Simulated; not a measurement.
# Lattice dynamics of SrNbO3 (Pm-3m)

Aim: the vibrations of SrNbO3 (Pm-3m), their spectra, and whether the structure is stable.

Main program and level: unnamed code; DFT PBEsol, scalar-relativistic, plane waves, PAW; PAW set soft_1.

### 1. The structure

The structure is cubic, space group Pm-3m (No. 221). The conventional cell has a = 4.070 Å, b = 4.070 Å, c = 4.070 Å, α = 90.00°, β = 90.00°, γ = 90.00°. Nearest to Sr lie 12 O at 2.88 Å. Nearest to Nb lie 6 O at 2.03 Å. Nearest to O lie 2 Nb at 2.03 Å and 4 Sr at 2.88 Å. Farther neighbours and most contacts between anions are not listed.

### 2. Bringing the structure to rest

Harmonic phonons are second derivatives at a point where the forces vanish, and they are wanted at zero stress, so atoms and cell are relaxed first.

File input.yaml:

```yaml
crystal:
  lattice:
    - [4.0696897567, 0.0, 0.0]
    - [0.0, 4.0696897567, 0.0]
    - [0.0, 0.0, 4.0696897567]
  atoms:
    - { symbol: Sr, position: [0.5, 0.5, 0.5] }
    - { symbol: Nb, position: [0.0, 0.0, 0.0] }
    - { symbol: O, position: [0.0, 0.5, 0.0] }
    - { symbol: O, position: [0.0, 0.0, 0.5] }
    - { symbol: O, position: [0.5, 0.0, 0.0] }
kpoints:
  mp_grid: { grid: [10, 10, 10] }
hamiltonian:
  xc: pbesol
  pseudopotentials: { kind: paw, paw: { folder: soft_1 }, xc_functional: pbe }
scf:
  occupations: { method: gaussian, width: 0.1 }
output:
  forces: true
  stress: true
  eigenvalues: true
relax:
  adjacent_minimum: "off"
  f_tol: 0.005
  max_steps: 80
  cell: { stress_tol: 0.05 }
```

Command:

```console
$ dft run input.yaml --threads 4 --pin off --max-ram 10240MiB --backend cpu --events-out ev --progress --plain --runs-dir out
```

Numbers of over 12 decimals in the logs are rounded to 6 here.

The log of the run:

```text
Engine: dft, x86_64-unknown-linux-gnu
Pseudopotentials: kind: paw
Pseudopotential: Sr, paw, valence charge 10, recommended cutoff 420 eV (normal), soft_1/Sr.paw
Pseudopotential: Nb, paw, valence charge 13, recommended cutoff 420 eV (normal), soft_1/Nb.paw
Pseudopotential: O, paw, valence charge 6, recommended cutoff 420 eV (normal), soft_1/O.paw
Functional definition: PBEsol
  exchange = pbesol_x
  correlation = pbesol_c
Crystal: 5 atoms, lattice volume = 67.404 Å³
Basis set: ecut = 420 eV, 1357 PW (Γ), exchange–correlation on 60×60×60 points (8 copies of the dense FFT grid, shifted against one another)
Bands: 26, of which v1, the nominal top of the filled ones, is band 21 counted from 1 (20 counted from 0)
Symmetry: 48 space group operations
Space group: Pm-3m (ITA 221), of the structure as read, at distance tolerance 4.1e-5 Å
k-points: 56 of 1000
Non-local potential: Sr, projectors of the file, l = 0: 3, l = 1: 2, l = 2: 2
Non-local potential: Nb, projectors of the file, l = 0: 3, l = 1: 2, l = 2: 2, l = 3: 1
Non-local potential: O, projectors of the file, l = 0: 2, l = 1: 2, l = 2: 1
PAW form: soft (Blöchl's): semilocal exchange-correlation on the pseudo side does not see the compensation charge
PAW frozen core: Sr, regenerated for the run's functional, and the local potential with it (the file was generated under x = pbe(κ = 0.804, μ = 0.219515), c = pbe(β = 0.066725))
PAW frozen core: Nb, regenerated for the run's functional, and the local potential with it (the file was generated under x = pbe(κ = 0.804, μ = 0.219515), c = pbe(β = 0.066725))
PAW frozen core: O, regenerated for the run's functional, and the local potential with it (the file was generated under x = pbe(κ = 0.804, μ = 0.219515), c = pbe(β = 0.066725))
PAW one-centre angular grid: Sr, 110 points (default); XC on 64 Gauss nodes
PAW one-centre angular grid: Nb, 590 points (default); XC on 64 Gauss nodes
PAW one-centre angular grid: O, 110 points (default); XC on 64 Gauss nodes
Initial density: superposition of atomic densities (chi_scale 0.1, normalization cell, long waves kept (reshape's long-wave potential 0.00 eV rms))
Initial wavefunctions: pseudopotential atomic-orbital guess
Functional: x = pbesol(κ = 0.804, μ = 0.123457), c = pbesol(β = 0.046)
SCF iter   1: F=—  HF=-9677.811881 eV  |F-HF|=—  |Δ(HF+E_count)|=         —  Δρ=5.75e-2  dr2=2.57e0  ethr=3.10e-3  ⟨swp⟩=7.5  Hψ=18330  notcnv=0
automatic band count: the SCF goes on with 31 bands, as 26 were too few: the levels above may hold too much charge
preconditioner: auto → Kerker (q_TF=auto, 2.511 Å⁻¹)  [metal: Δε(μ)=0.073 eV  Ē_g=14.560 eV  σ=0.100 eV  W_gap=0.39  n_scr=18 (ndim 8)  ℏωp=25.2 eV  f_vac=0.000  D(μ)=1.52/eV (n_scr^D=6)]
SCF iter   2: F=—  HF=-9677.399601 eV  |F-HF|=—  |Δ(HF+E_count)|=   4.12e-1  Δρ=3.18e-2  dr2=9.04e-1  ethr=3.10e-3  ⟨swp⟩=2.1  Hψ=2640  notcnv=0  defer=133
SCF iter   3: F=—  HF=-9677.162763 eV  |F-HF|=—  |Δ(HF+E_count)|=   2.37e-1  Δρ=6.70e-3  dr2=4.48e-2  ethr=2.21e-3  ⟨swp⟩=3.0  Hψ=3108  notcnv=0  defer=137
SCF iter   4: F=—  HF=-9677.155608 eV  |F-HF|=—  |Δ(HF+E_count)|=   7.15e-3  Δρ=2.68e-3  dr2=5.19e-3  ethr=1.09e-4  ⟨swp⟩=2.3  Hψ=2961  notcnv=0  defer=172
SCF iter   5: F=—  HF=-9677.154806 eV  |F-HF|=—  |Δ(HF+E_count)|=   8.02e-4  Δρ=4.75e-4  dr2=2.01e-4  ethr=1.27e-5  ⟨swp⟩=2.7  Hψ=2625  notcnv=0  defer=170
SCF iter   6: F=—  HF=-9677.154825 eV  |F-HF|=—  |Δ(HF+E_count)|=   1.92e-5  Δρ=9.72e-5  dr2=7.29e-6  ethr=4.91e-7  ⟨swp⟩=2.1  Hψ=2221  notcnv=0  defer=170
SCF iter   7: F=—  HF=-9677.154890 eV  |F-HF|=—  |Δ(HF+E_count)|=   6.45e-5  Δρ=1.99e-5  dr2=3.23e-7  ethr=1.78e-8  ⟨swp⟩=2.2  Hψ=2549  notcnv=0  defer=169
SCF iter   8: F=-9677.154890 eV  HF=-9677.154890 eV  |F-HF|=5.08e-9  |Δ(HF+E_count)|=   2.52e-7  Δρ=6.33e-6  dr2=4.92e-8  ethr=2.44e-10  ⟨swp⟩=12.0  Hψ=9114  notcnv=0
SCF 1 converged in 8 iterations: F = -9677.154890 eV  dr2 = 4.92e-8
  greatest PAW one-centre occupation: 0.998 electrons in one spin orbital (limit 2), on the Nb atom at site 1 (counted from 0), in its partial waves of l = 0
relax step   1: F+E_penalty+E_count = -9677.15489022 eV  Δ(F+E_penalty+E_count) = +0.000e0 eV  max|allowed force component| = 5.317e-29 eV/Å  Δτ_max = 0.0000 Å  P = -6.605 GPa  Ω = 67.404 Å³  (8 SCF iters, dr2 threshold 1.00e-7 eV, accepted)
Crystal: 5 atoms, lattice volume = 64.256 Å³
Basis set: ecut = 420 eV, 1237 PW (Γ), exchange–correlation on 60×60×60 points (8 copies of the dense FFT grid, shifted against one another)
Bands: 31, of which v1, the nominal top of the filled ones, is band 21 counted from 1 (20 counted from 0)
Initial density: handed on by an earlier stage of this run
Initial wavefunctions: those handed on with the density
iter 1 solved again at ethr=2.79e-5 eV; its pass at ethr=3.10e-3 eV (dr2=1.14e-2 eV) is discarded
SCF iter   1: F=—  HF=-9677.212423 eV  |F-HF|=—  |Δ(HF+E_count)|=         —  Δρ=5.60e-3  dr2=1.19e-2  ethr=2.79e-5  ⟨swp⟩=1.2  Hψ=8410  notcnv=0
preconditioner: auto → Kerker (q_TF=auto, 2.531 Å⁻¹)  [metal: Δε(μ)=0.038 eV  Ē_g=14.923 eV  σ=0.100 eV  W_gap=0.21  n_scr=18 (ndim 8)  ℏωp=25.8 eV  f_vac=0.000  D(μ)=1.76/eV (n_scr^D=18)]
SCF iter   2: F=—  HF=-9677.209929 eV  |F-HF|=—  |Δ(HF+E_count)|=   2.49e-3  Δρ=1.96e-3  dr2=1.52e-3  ethr=2.79e-5  ⟨swp⟩=2.0  Hψ=2220  notcnv=0
SCF iter   3: F=—  HF=-9677.209726 eV  |F-HF|=—  |Δ(HF+E_count)|=   2.03e-4  Δρ=9.78e-4  dr2=4.52e-4  ethr=3.72e-6  ⟨swp⟩=1.3  Hψ=1753  notcnv=0
SCF iter   4: F=—  HF=-9677.209741 eV  |F-HF|=—  |Δ(HF+E_count)|=   1.47e-5  Δρ=2.02e-4  dr2=3.65e-5  ethr=1.10e-6  ⟨swp⟩=2.4  Hψ=2882  notcnv=0
SCF iter   5: F=—  HF=-9677.209743 eV  |F-HF|=—  |Δ(HF+E_count)|=   2.62e-6  Δρ=3.76e-5  dr2=9.28e-7  ethr=8.90e-8  ⟨swp⟩=2.1  Hψ=2365  notcnv=0
SCF iter   6: F=-9677.209743 eV  HF=-9677.209743 eV  |F-HF|=1.68e-8  |Δ(HF+E_count)|=   1.38e-7  Δρ=8.49e-6  dr2=4.30e-8  ethr=1.22e-9  ⟨swp⟩=7.2  Hψ=7807  notcnv=0
SCF 2 converged in 6 iterations: F = -9677.209743 eV  dr2 = 4.30e-8
relax step   2: F+E_penalty+E_count = -9677.20974332 eV  Δ(F+E_penalty+E_count) = -5.485e-2 eV  max|allowed force component| = 3.124e-30 eV/Å  Δτ_max = 0.0000 Å  P = +2.041 GPa  Ω = 64.256 Å³  energy of the carried Pulay correction = +6.449e-3 eV  (6 SCF iters, dr2 threshold 5.00e-7 eV, accepted)
Crystal: 5 atoms, lattice volume = 64.972 Å³
Basis set: ecut = 420 eV, 1309 PW (Γ), exchange–correlation on 60×60×60 points (8 copies of the dense FFT grid, shifted against one another)
iter 1 solved again at ethr=2.31e-6 eV; its pass at ethr=3.10e-3 eV (dr2=9.49e-4 eV) is discarded
SCF iter   1: F=—  HF=-9677.212599 eV  |F-HF|=—  |Δ(HF+E_count)|=         —  Δρ=1.37e-3  dr2=7.36e-4  ethr=2.31e-6  ⟨swp⟩=2.0  Hψ=8236  notcnv=0
preconditioner: auto → Kerker (q_TF=auto, 2.527 Å⁻¹)  [metal: Δε(μ)=0.043 eV  Ē_g=14.823 eV  σ=0.100 eV  W_gap=0.24  n_scr=18 (ndim 8)  ℏωp=25.6 eV  f_vac=0.001  D(μ)=1.80/eV (n_scr^D=18)]
SCF iter   2: F=—  HF=-9677.212442 eV  |F-HF|=—  |Δ(HF+E_count)|=   1.57e-4  Δρ=4.71e-4  dr2=8.96e-5  ethr=1.80e-6  ⟨swp⟩=2.0  Hψ=2222  notcnv=0
SCF iter   3: F=—  HF=-9677.212492 eV  |F-HF|=—  |Δ(HF+E_count)|=   5.02e-5  Δρ=2.34e-4  dr2=2.59e-5  ethr=2.19e-7  ⟨swp⟩=1.4  Hψ=1769  notcnv=0
SCF iter   4: F=—  HF=-9677.212489 eV  |F-HF|=—  |Δ(HF+E_count)|=   2.71e-6  Δρ=4.80e-5  dr2=1.99e-6  ethr=6.32e-8  ⟨swp⟩=2.3  Hψ=2895  notcnv=0
SCF iter   5: F=-9677.212490 eV  HF=-9677.212490 eV  |F-HF|=4.04e-10  |Δ(HF+E_count)|=   2.97e-7  Δρ=9.94e-6  dr2=5.97e-8  ethr=1.22e-9  ⟨swp⟩=6.7  Hψ=7393  notcnv=0
the search or the solves at the SCF's close seem to have found levels that the self-consistency loop had missed (the run counts 1). By its estimate they hold under 1e-12 electrons; where the run keeps them, the occupations were computed again with them
SCF 3 converged in 5 iterations: F = -9677.212490 eV  dr2 = 5.97e-8
relax step   3: F+E_penalty+E_count = -9677.21248963 eV  Δ(F+E_penalty+E_count) = -2.746e-3 eV  max|allowed force component| = 1.357e-29 eV/Å  Δτ_max = 0.0000 Å  P = -0.123 GPa  Ω = 64.972 Å³  energy of the carried Pulay correction = +4.954e-3 eV  (5 SCF iters, dr2 threshold 5.00e-7 eV, accepted)
[...]
relax step   4: F+E_penalty+E_count = -9677.21259098 eV  Δ(F+E_penalty+E_count) = -1.014e-4 eV  max|allowed force component| = 6.258e-30 eV/Å  Δτ_max = 0.0000 Å  P = -0.002 GPa  Ω = 64.931 Å³  energy of the carried Pulay correction = +5.040e-3 eV  (4 SCF iters, dr2 threshold 3.78e-8 eV, accepted)
[...]
relax step   5: F+E_penalty+E_count = -9677.20866223 eV  Δ(F+E_penalty+E_count) = +3.929e-3 eV  max|allowed force component| = 5.772e-30 eV/Å  Δτ_max = 0.0000 Å  P = -0.130 GPa  Ω = 64.931 Å³  stress off target by 1.30e-1 GPa  SCF on the basis re-selected at this cell (its energy is not comparable with the rows above)  (6 SCF iters)
[...]
relax step   6: F+E_penalty+E_count = -9677.20877027 eV  Δ(F+E_penalty+E_count) = -1.080e-4 eV  max|allowed force component| = 3.287e-30 eV/Å  Δτ_max = 0.0000 Å  P = -0.000 GPa  Ω = 64.887 Å³  energy of the carried Pulay correction = +9.010e-5 eV  (4 SCF iters, dr2 threshold 4.22e-8 eV, accepted)
iter 1 solved again at ethr=1.02e-5 eV; its pass at ethr=3.10e-3 eV (dr2=4.20e-3 eV) is discarded
SCF iter   1: F=—  HF=-9677.209101 eV  |F-HF|=—  |Δ(HF+E_count)|=         —  Δρ=1.59e-5  dr2=7.66e-8  ethr=1.02e-5  ⟨swp⟩=2.4  Hψ=13034  notcnv=0
eigensolver tolerance schedule: the retry pair's looser diagonalisation over-reported the residual by 54850.67 of it (diagonalisation noise at an unbounded share of the residual, at the tolerance the schedule requests for it); recorded, not acted on — ethr = c·dr2/N_el stays at c = 1.0e-1
SCF iter   2: F=—  HF=-9677.208660 eV  |F-HF|=—  |Δ(HF+E_count)|=   4.40e-4  Δρ=1.23e-5  dr2=6.13e-8  ethr=1.87e-10  ⟨swp⟩=4.2  Hψ=4723  notcnv=0
SCF iter   3: F=—  HF=-9677.208660 eV  |F-HF|=—  |Δ(HF+E_count)|=   8.94e-9  Δρ=6.37e-6  dr2=1.46e-8  ethr=1.50e-10  ⟨swp⟩=1.2  Hψ=1781  notcnv=0
SCF iter   4: F=—  HF=-9677.208660 eV  |F-HF|=—  |Δ(HF+E_count)|=  5.18e-10  Δρ=1.41e-6  dr2=1.38e-9  ethr=3.57e-11  ⟨swp⟩=2.0  Hψ=2210  notcnv=0
SCF iter   5: F=—  HF=-9677.208660 eV  |F-HF|=—  |Δ(HF+E_count)|=  1.51e-10  Δρ=1.52e-6  dr2=7.08e-10  ethr=3.37e-12  ⟨swp⟩=2.0  Hψ=2287  notcnv=0
SCF iter   6: F=—  HF=-9677.208660 eV  |F-HF|=—  |Δ(HF+E_count)|=  2.73e-11  Δρ=6.66e-7  dr2=1.20e-10  ethr=1.73e-12  ⟨swp⟩=2.2  Hψ=2268  notcnv=0
SCF iter   7: F=-9677.208660 eV  HF=-9677.208660 eV  |F-HF|=1.82e-11  |Δ(HF+E_count)|=  5.46e-12  Δρ=3.75e-7  dr2=4.28e-11  ethr=1.00e-12  ⟨swp⟩=4.7  Hψ=5302  notcnv=0
SCF 7 converged in 7 iterations: F = -9677.208660 eV  dr2 = 4.28e-11
relax step   7: F+E_penalty+E_count = -9677.20866032 eV  Δ(F+E_penalty+E_count) = +1.100e-4 eV  max|allowed force component| = 1.657e-30 eV/Å  Δτ_max = 0.0000 Å  P = -0.002 GPa  Ω = 64.887 Å³  stress off target by 2.17e-3 GPa  SCF on the basis re-selected at this cell (its energy is not comparable with the rows above)  (7 SCF iters)
basis re-selected at this cell: Δ(F+E_penalty+E_count) = +1.100e-4 eV, ΔP = -0.002 GPa vs the last step (what re-selecting the basis moved, of the pressure what is left beyond the Pulay correction that the steps carried, after the strain that the cell walked since its last selection, with what the two solves' SCF thresholds leave and, on support functions, any second-order correction that the steps lacked; it is no m [...]
SCF converged after 7 iterations
Free energy (F): -9677.208660 eV
Harris-Foulkes:  -9677.208660 eV  (|F-HF|=1.82e-11)
Internal energy: -9677.199689 eV  (E = F + TS)
E sigma→0 (E₀):  -9677.204175 eV
Entropy (-TS):   -0.008971 eV (-1.794 meV/atom)
Fermi energy:    13.594371 eV
--- Per-component energies (eV) ---
  E_band       = -160.276811
  E_kinetic    = 1114.452366
  E_local      = -2393.927281  (includes V_loc(G=0)·N_el)
  E_nonlocal   = 484.888844
  E_hartree    = 777.693999
  E_xc         = -553.093938
  E_vxc        = -631.117023  (∫ρ·V_xc dr)
  E_paw        = -6135.913970  (= ΣΔE_a)
  E_vpaw       = -289.963859  (= ΣTr[D̂ρ^β])
  E_aug_tail   = 0.002277  (compensation charges beyond the density's cutoff)
  E_ewald      = -2971.730905
  E_core_change = 0.428921  (= ΣΔE_core)
  E_smearing   = -0.008971  (= −TS)
  E_closure    = 0.000000  (closes the sum)
  Σ components = -9677.208660   (vs F -9677.208660, Δ=0.00e0)
--- Forces (eV/Å), atoms counted from 1 ---
  atom   1  Sr     0.00000000    -0.00000000     0.00000000
  atom   2  Nb    -0.00000000     0.00000000     0.00000000
  atom   3  O     -0.00000000     0.00000000     0.00000000
  atom   4  O     -0.00000000     0.00000000     0.00000000
  atom   5  O      0.00000000     0.00000000     0.00000000
  max |Σ_I F_I| component: 1.71e-30 eV/Å
--- Stress (GPa, compression-positive) ---
       -0.002172      -0.000000      -0.000000
       -0.000000      -0.002172      -0.000000
       -0.000000      -0.000000      -0.002172
  P = ⅓ Tr σ = -0.0022 GPa (-0.022 kbar)
--- Band table (eV; the first three rows and the last of 56) ---
  k-point 0: bands = [... 17 lower, 9.5694, 9.5694, 9.5694, 12.3771, 12.3771, 12.3771, 15.2633, 15.2633, ... 6 higher]
  k-point 1: bands = [... 17 lower, 9.2118, 9.5229, 9.5229, 12.4032, 12.6634, 12.6634, 15.4053, 15.4281, ... 6 higher]
  k-point 2: bands = [... 17 lower, 8.5698, 9.4506, 9.4506, 12.4738, 13.3485, 13.3485, 15.7896, 15.8572, ... 6 higher]
  k-point 55: bands = [... 17 lower, 9.9661, 9.9661, 9.9661, 16.3739, 16.3739, 16.3739, 16.5717, 16.5717, ... 6 higher]
--- Relaxed structure (5 steps of the walk, 5 accepted, 2 SCFs on fresh bases) ---
  F+E_penalty+E_count = -9677.20866032 eV   max|allowed force component| = 1.657e-30 eV/Å   (the final SCF, on the basis selected at the relaxed cell)
  cell:  # Å, volume = 64.8868 Å³
    - [4.018391, 0, 0]
    - [0, 4.018391, 0.0]
    - [0, 0.0, 4.018391]
  atoms:
    - { symbol: Sr, position: [0.5, 0.5, 0.5] }
    - { symbol: Nb, position: [0, 0, 0] }
    - { symbol: O, position: [0, 0.5, 0] }
    - { symbol: O, position: [0, 0, 0.5] }
    - { symbol: O, position: [0.5, 0, 0] }
```

The job ended after 6.1 s (4 threads of Intel Xeon 6975P-C (Granite Rapids), shared host; peak memory 0.5 GiB).

This run has no spin polarisation although its electron count is odd.

The steps of the relaxation:

```
step  energy less that of the first step (eV)  largest force component (eV/Å)  pressure (GPa)  volume (Å³)
   1                                   0.0000                          0.0000           -6.60        67.40
   2                                  -0.0549                          0.0000            2.04        64.26
   3                                  -0.0576                          0.0000           -0.12        64.97
   4                                  -0.0577                          0.0000            0.00        64.93
  5*                                  -0.0538                          0.0000           -0.13        64.93
   6                                  -0.0539                          0.0000            0.00        64.89
  7*                                  -0.0538                          0.0000            0.00        64.89
```

Relaxation steps marked * repeat the geometry before them on a plane-wave basis chosen anew for their cell, so energy and pressure can jump there.

Forces are held to the 48 operations that the run works with; a distortion that breaks them can't arise in this run.

```csv
"conventional cell, symmetrised",before,after,change
a (Å),4.070,4.018,-1.3 %
b (Å),4.070,4.018,-1.3 %
c (Å),4.070,4.018,-1.3 %
volume (Å³/atom),13.48,12.98,-3.7 %
```

Final coordinates:

```cif
data_structure
_symmetry_space_group_name_H-M 'P 1'
_symmetry_Int_Tables_number 1
_cell_length_a 4.0184
_cell_length_b 4.0184
_cell_length_c 4.0184
_cell_angle_alpha 90.000
_cell_angle_beta 90.000
_cell_angle_gamma 90.000
_cell_volume 64.89
loop_
_atom_site_label
_atom_site_type_symbol
_atom_site_fract_x
_atom_site_fract_y
_atom_site_fract_z
_atom_site_occupancy
Sr1 Sr 0.50000 0.50000 0.50000 1
Nb2 Nb 0.00000 0.00000 0.00000 1
O3 O 0.00000 0.50000 0.00000 1
O4 O 0.00000 0.00000 0.50000 1
O5 O 0.50000 0.00000 0.00000 1
```

Numbers from this step:

| Property | Result |
| --- | --- |
| pressure | -0.002172 GPa |
| volume per atom | 12.98 Å³ |
| gap on the k-mesh | 0 eV |

In this step the volume went from 13.48 to 12.98 Å³/atom.

### 3. Relaxing to small forces for the phonons

Phonons need a cell at rest on their own settings, so the relaxation is repeated with tight tolerances on forces and stress on the k mesh and occupations of the first response run.

File input.yaml:

```yaml
crystal:
  lattice:
    - [4.0183911602, 0.0, 0.0]
    - [0.0, 4.0183911602, 0.0]
    - [0.0, 0.0, 4.0183911602]
  atoms:
    - { symbol: Sr, position: [0.5, 0.5, 0.5] }
    - { symbol: Nb, position: [0.0, 0.0, 0.0] }
    - { symbol: O, position: [0.0, 0.5, 0.0] }
    - { symbol: O, position: [0.0, 0.0, 0.5] }
    - { symbol: O, position: [0.5, 0.0, 0.0] }
kpoints:
  mp_grid: { grid: [12, 12, 12] }
hamiltonian:
  xc: pbesol
  pseudopotentials: { kind: paw, paw: { folder: soft_1 }, xc_functional: pbe }
scf:
  occupations: { method: methfessel_paxton, width: 0.2 }
output:
  forces: true
  stress: true
  eigenvalues: true
  write_density: true
  write_potential: true
  elf: true
  volumetric_format: npy
relax:
  adjacent_minimum: "off"
  f_tol: 0.001
  max_steps: 60
  cell: { stress_tol: 0.01 }
```

The log of the run:

```text
[...]
Crystal: 5 atoms, lattice volume = 64.887 Å³
Basis set: ecut = 420 eV, 1309 PW (Γ), exchange–correlation on 54×54×54 points (8 copies of the dense FFT grid, shifted against one another)
Bands: 26, of which v1, the nominal top of the filled ones, is band 21 counted from 1 (20 counted from 0)
Symmetry: 48 space group operations
[...]
k-points: 84 of 1728
[...]
--- Relaxed structure (3 steps of the walk, 3 accepted, 1 SCFs on fresh bases) ---
[...]
cell:  # Å, volume = 64.8674 Å³
    - [4.017990, 0, 0.0]
    - [0, 4.017990, 0.0]
    - [0.0, 0.0, 4.017990]
  atoms:
    - { symbol: Sr, position: [0.5, 0.5, 0.5] }
    - { symbol: Nb, position: [0, 0, 0] }
    - { symbol: O, position: [0, 0.5, 0] }
    - { symbol: O, position: [0, 0, 0.5] }
    - { symbol: O, position: [0.5, 0, 0] }
[key lines of the parts left out:]
SCF converged after 11 iterations
Free energy (F): -9677.217447 eV
Fermi energy:    13.704803 eV
P = ⅓ Tr σ = -0.0011 GPa (-0.011 kbar)
```

The job ended after 5.5 s (4 threads; peak memory 0.52 GiB; 20 s of CPU time).

Little changed from the start: no atom moved by 0.005 Å and no cell edge by 0.1 %.

This step gave:

```
pressure        : -0.001103 GPa
volume per atom : 12.97 Å³
```

Electrostatic potential energy in the ac plane at fractional y = 0.000, with atoms of Nb and O within 0.2 Å of it. With pseudopotentials it is smooth inside the atoms' cores, unlike the true potential.

Ten even steps from '0' (-54 eV) to '9' (15 eV), each cell a mean:
```
00368633468510
12579855688731
55789999999875
88999999999988
67999999999986
34899999999964
23699999999953
34799999999953
56999999999986
88999999999998
66899999999876
23689976899753
00368643478520
00268532368510
```
Columns run along a (4.0 Å; values clipped at the 3rd and 97th percentile), rows up along c (4.0 Å). Atoms in or near the plane, at fractional coordinates: Nb at (0.00, 0.00), O at (0.00, 0.50), O at (0.50, 0.00).

ELF in the ac plane at fractional y = 0.000, with atoms of Nb and O within 0.2 Å of it. It is the smooth field of the valence electrons, not physical close to the nuclei.

Ten even steps from '0' (0.02) to '9' (0.80), each cell a mean:
```
58736986993497
89625999982389
44212689851134
33211255421123
99741001002589
89972000004899
47983000015996
68983000005898
99851000002699
65421133211256
33112588741123
87414899972267
68735987993498
16836964893485
```
Columns run along a (4.0 Å), rows up along c (4.0 Å). Atoms in or near the plane, at fractional coordinates: Nb at (0.00, 0.00), O at (0.00, 0.50), O at (0.50, 0.00).

Valence density in the ac plane at fractional y = 0.000, with atoms of Nb and O within 0.2 Å of it. It is the smooth field of the valence electrons, not physical close to the nuclei.

Ten even steps from '0' (0.0 e/Å³) to '9' (8.0 e/Å³), each cell a mean:
```
65311267420146
54100123210024
11000000000001
10000000000000
21000000000012
64100000000024
96100000000037
85100000000026
32000000000012
10000000000001
11000000000001
32100011100013
65210256410145
56311389621156
```
Columns run along a (4.0 Å), rows up along c (4.0 Å). Atoms in or near the plane, at fractional coordinates: Nb at (0.00, 0.00), O at (0.00, 0.50), O at (0.50, 0.00).

The forces vanish by symmetry and the pressure is -0.001 GPa, within the tolerances set. The cell now holds 12.97 Å³/atom.

(Part 1 of 2 ends here.)

[Logs are printed without paths, hosts, clocks, repeated set-up lines and the standing remarks that a program may print on its own settings, such as how far it seeks lower states.]

[Hosts, paths, dates, database ids (printed as entryN), source tags and the programs' standing remarks are cut or masked in the printed files.]
